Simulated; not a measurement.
# HfNCl (layers cut from the bulk crystal): converging the G0W0 gap

How do accuracy and time trade against each other in G0W0 on HfNCl (layers cut from the bulk crystal)?

Calculated with an electronic-structure code; G0W0 on PBE, plane waves, PAW; PAW set soft_1.

Most raw output is cut from this account.

### 1. Set-up

The cell holds 6 atoms: 2 Cl, 2 Hf and 2 N. Its edges and angles: a = 3.575 Å, b = 3.575 Å, c = 35.700 Å, α = 90.0°, β = 90.0°, γ = 120.0°. It derives from HfNCl. Vacuum lies along c.

The structure was relaxed with PBE-D3(BJ). The runs that relaxed it are not among those shown. Spin-orbit coupling is left out unless a step names it. The Coulomb interaction is cut off across the vacuum.

### 2. 77 empty bands, screening to 19.5 eV

Now the one-shot GW correction: screening in the RPA, then the self-energy of the levels asked for. This step takes PAW set soft_1 files.

input.yaml reads:

```yaml
crystal:
  lattice:
    - [3.5745666342, 0.0, 0.0]
    - [-1.7872833171, 3.0956655128, 0.0]
    - [0.0, 0.0, 35.7]
  atoms:
    - { symbol: Cl, position: [0.6085988833, 0.3914011167, 0.4126051116] }
    - { symbol: Hf, position: [0.9419322167, 0.0580677833, 0.4633982481] }
    - { symbol: "N", position: [0.27526555, 0.72473445, 0.4759285467] }
    - { symbol: "N", position: [0.9419322167, 0.0580677833, 0.5240714533] }
    - { symbol: Hf, position: [0.27526555, 0.72473445, 0.5366017519] }
    - { symbol: Cl, position: [0.6085988833, 0.3914011167, 0.5873948884] }
  periodic: [true, true, false]
kpoints:
  mp_grid: { grid: [6, 6, 1] }
hamiltonian:
  xc: pbe
  pseudopotentials: { kind: paw, paw: { folder: soft_1 } }
scf:
  occupations: { method: fixed }
gw:
  n_empty_bands: 77
  ecut_chi: 19.5
  qp_bands: [v2, c2]
  qp_kpoints: band_edges
  screening: { model: contour_deformation }
```

On the command line:

```sh
$ dft run input.yaml --threads 4 --pin off --max-ram 17510MiB --backend cpu --events-out ev --progress --plain --runs-dir out
```

The job ended after 29 s (4 threads of Arm Neoverse V2, shared host; peak memory 0.87 GiB; 1.8 min of CPU time).

This step gave:

```yaml
bands_summed: 115
plane_waves_in_the_screening_matrix: 91
q_points_in_the_mesh: 36
g0w0_gap_on_the_mesh: 3.993 eV
k_of_the_valence_top: 0, 0, 0
k_of_the_conduction_bottom: 0.3333, 0.3333, 0
starting_gap_on_the_mesh: 2.371 eV
z_at_the_valence_top: 0.8044
z_at_the_conduction_bottom: 0.8209
least_direct_g0w0_gap_on_the_computed_points: 4.112 eV
```

The gap on the mesh goes from 2.37 eV to 3.99 eV, a correction of +1.62 eV. Between the two edge states, bare exchange in place of the xc potential would open the gap by 7.53 eV, and correlation takes back 5.90 eV.

### 3. 218 empty bands, screening to 39 eV

Another rung: the empty bands reach about as high as the screening cutoff, so the two stay in balance.

input.yaml: that of step 2 with these lines changed.

```diff
@@ -21,4 +21,4 @@
 gw:
-  n_empty_bands: 77
-  ecut_chi: 19.5
+  n_empty_bands: 218
+  ecut_chi: 39.0
   qp_bands: [v2, c2]
```

The job ended after 62 s (4 threads; peak memory 1.7 GiB; 3.9 min of CPU time).

Numbers from this step:

- bands summed: 256
- plane waves in the screening matrix: 211
- q-points in the mesh: 36
- G0W0 gap on the mesh: 3.748 eV
- k of the valence top: 0, 0, 0
- k of the conduction bottom: 0.3333, 0.3333, 0
- starting gap on the mesh: 2.371 eV
- Z at the valence top: 0.7845
- Z at the conduction bottom: 0.8100
- least direct G0W0 gap on the computed points: 3.829 eV

Against the run with 6×6×1 mesh, 77 empty bands, screening to 19.5 eV, PAW set soft_1 files, the gap moves by −0.24 eV.

### 4. 470 empty bands, screening to 65 eV

input.yaml: that of step 3 with these lines changed.

```diff
@@ -20,5 +20,6 @@
   occupations: { method: fixed }
+  convergence: { dr2_threshold: 1.0e-10 }
 gw:
-  n_empty_bands: 218
-  ecut_chi: 39.0
+  n_empty_bands: 470
+  ecut_chi: 65.0
   qp_bands: [v2, c2]
```

The job ended after 3.4 min (4 threads; peak memory 3.3 GiB; 13 min of CPU time).

Numbers from this step:

- bands summed: 508
- plane waves in the screening matrix: 497
- G0W0 gap on the mesh: 3.735 eV
- k of the valence top: 0, 0, 0
- k of the conduction bottom: 0.3333, 0.3333, 0
- starting gap on the mesh: 2.371 eV
- least direct G0W0 gap on the computed points: 3.838 eV

Against the run with 6×6×1 mesh, 218 empty bands, screening to 39 eV, PAW set soft_1 files, the gap moves by −0.013 eV.

### 5. 863 empty bands, screening to 97.5 eV

input.yaml: that of step 4 with these lines changed.

```diff
@@ -20,6 +20,5 @@
   occupations: { method: fixed }
-  convergence: { dr2_threshold: 1.0e-10 }
 gw:
-  n_empty_bands: 470
-  ecut_chi: 65.0
+  n_empty_bands: 863
+  ecut_chi: 97.5
   qp_bands: [v2, c2]
```

Wall time 15 min (4 threads); peak memory 7.2 GiB.

Numbers from this step:

| Quantity | Value |
| --- | --- |
| bands summed | 901 |
| plane waves in the screening matrix | 831 |
| G0W0 gap on the mesh | 3.800 eV |
| k of the valence top | 0, 0, 0 |
| k of the conduction bottom | 0.3333, 0.3333, 0 |
| starting gap on the mesh | 2.371 eV |
| least direct G0W0 gap on the computed points | 3.917 eV |

Against the run with 6×6×1 mesh, 470 empty bands, screening to 65 eV, PAW set soft_1 files, the gap moves by +0.06 eV.

### 6. Changing the k mesh: 3×3×1 mesh, 218 empty bands, screening to 39 eV, PAW set soft_1 files

Only the mesh changes. It samples the long-range screening, which converges on its own terms. Bands and cutoff differ from the step before, so it is read against an earlier run that matches them.

input.yaml: that of step 5 with these lines changed.

```diff
@@ -14,3 +14,3 @@
 kpoints:
-  mp_grid: { grid: [6, 6, 1] }
+  mp_grid: { grid: [3, 3, 1] }
 hamiltonian:
@@ -21,4 +21,4 @@
 gw:
-  n_empty_bands: 863
-  ecut_chi: 97.5
+  n_empty_bands: 218
+  ecut_chi: 39.0
   qp_bands: [v2, c2]
```

Wall time 13 s (4 threads); peak memory 1.2 GiB.

This step gave:

```yaml
bands_summed: 256
plane_waves_in_the_screening_matrix: 211
g0w0_gap_on_the_mesh: 3.626 eV
k_of_the_valence_top: 0, 0, 0
k_of_the_conduction_bottom: 0.3333, 0.3333, 0
starting_gap_on_the_mesh: 2.381 eV
least_direct_g0w0_gap_on_the_computed_points: 3.763 eV
```

Against the run with 6×6×1 mesh, 218 empty bands, screening to 39 eV, PAW set soft_1 files, the gap moves by −0.12 eV.

### 7. Changing the k mesh: 9×9×1 mesh, 218 empty bands, screening to 39 eV, PAW set soft_1 files

input.yaml: that of step 6 with these lines changed.

```diff
@@ -14,3 +14,3 @@
 kpoints:
-  mp_grid: { grid: [3, 3, 1] }
+  mp_grid: { grid: [9, 9, 1] }
 hamiltonian:
```

It took 4.5 min on 4 threads; peak memory 1.7 GiB.

This step gave:

| Property | Result |
| --- | --- |
| bands summed | 256 |
| plane waves in the screening matrix | 211 |
| G0W0 gap on the mesh | 3.761 eV |
| k of the valence top | 0, 0, 0 |
| k of the conduction bottom | 0.3333, 0.3333, 0 |
| starting gap on the mesh | 2.371 eV |
| least direct G0W0 gap on the computed points | 3.837 eV |

Against the run with 3×3×1 mesh, 218 empty bands, screening to 39 eV, PAW set soft_1 files, the gap moves by +0.14 eV.

### 8. The runs together

Times are wall times on 4 threads of Arm Neoverse V2, shared host, good to a factor of about two.

| mesh | files | frequency | bands summed | cutoff (eV) | start (eV) | G0W0 (eV) | time | host memory (GiB) |
| --- | --- | --- | --- | --- | --- | --- | --- | --- |
| 6×6×1 | PAW set soft_1 | contour deformation | 115 | 19.5 | 2.371 | 3.993 | 29 s | 0.87 |
| 6×6×1 | PAW set soft_1 | contour deformation | 256 | 39 | 2.371 | 3.748 | 62 s | 1.7 |
| 6×6×1 | PAW set soft_1 | contour deformation | 508 | 65 | 2.371 | 3.735 | 3.4 min | 3.3 |
| 6×6×1 | PAW set soft_1 | contour deformation | 901 | 97.5 | 2.371 | 3.800 | 15 min | 7.2 |
| 3×3×1 | PAW set soft_1 | contour deformation | 256 | 39 | 2.381 | 3.626 | 13 s | 1.2 |
| 9×9×1 | PAW set soft_1 | contour deformation | 256 | 39 | 2.371 | 3.761 | 4.5 min | 1.7 |

The parts of the quasiparticle energy at the two band edges (eV; QP = start + Σx + Σc − Vxc):

| run | edge | start | Σx | Σc | Vxc | Z | QP |
| --- | --- | --- | --- | --- | --- | --- | --- |
| 115 bands | valence top | -6.71 | -20.91 | 2.88 | -17.90 | 0.80 | -6.84 |
| 115 bands | conduction bottom | -4.34 | -11.75 | -3.03 | -16.26 | 0.82 | -2.85 |
| 256 bands | valence top | -6.71 | -20.91 | 2.85 | -17.90 | 0.78 | -6.86 |
| 256 bands | conduction bottom | -4.34 | -11.75 | -3.29 | -16.26 | 0.81 | -3.12 |
| 508 bands | valence top | -6.71 | -20.91 | 2.65 | -17.90 | 0.78 | -7.07 |
| 508 bands | conduction bottom | -4.34 | -11.75 | -3.51 | -16.26 | 0.80 | -3.33 |
| 901 bands | valence top | -6.71 | -20.91 | 2.43 | -17.90 | 0.77 | -7.29 |
| 901 bands | conduction bottom | -4.34 | -11.75 | -3.67 | -16.26 | 0.80 | -3.49 |

### 9. Summary of results

* 115 bands, 19.5 eV: 3.993 eV
* 256 bands, 39 eV: 3.748 eV
* 508 bands, 65 eV: 3.735 eV
* 901 bands, 97.5 eV: 3.800 eV
* mesh and start: 6×6×1, PBE

From 115 to 901 bands the gap moves by −0.19 eV while the time grows 31-fold. Σc changes by −0.45 eV at the valence top and −0.64 eV at the conduction bottom, so the levels themselves move more than the gap between them. The gap turns back along the series, so no limit is drawn from it. On the 3×3×1 mesh in place of 6×6×1 the gap differs by −0.12 eV, of which +0.01 eV is already in the start. On the 9×9×1 mesh in place of 6×6×1 the gap differs by +0.01 eV, of which +0.00 eV is already in the start. The mesh in the plane is coarse for a sheet; gap and any exciton binding can still move on denser ones. The many-body steps are scalar-relativistic: spin-orbit coupling is not in them.

[Paths, hosts, dates, memory and timing lines, banners, echoed tables and standing remarks are left out of the program output.]

[Logs are printed without paths, hosts, clocks, repeated set-up lines and the standing remarks that a program may print on its own settings, such as how far it seeks lower states.]

[Runs of the session that timed out or met a known fault of the program may be left out.]

[Cells called generated may have been cut or substituted from an entry of the Crystallography Open Database or the Materials Project.]

[Hosts, paths, dates, database ids (printed as entryN), source tags and the programs' standing remarks are cut or masked in the printed files.]
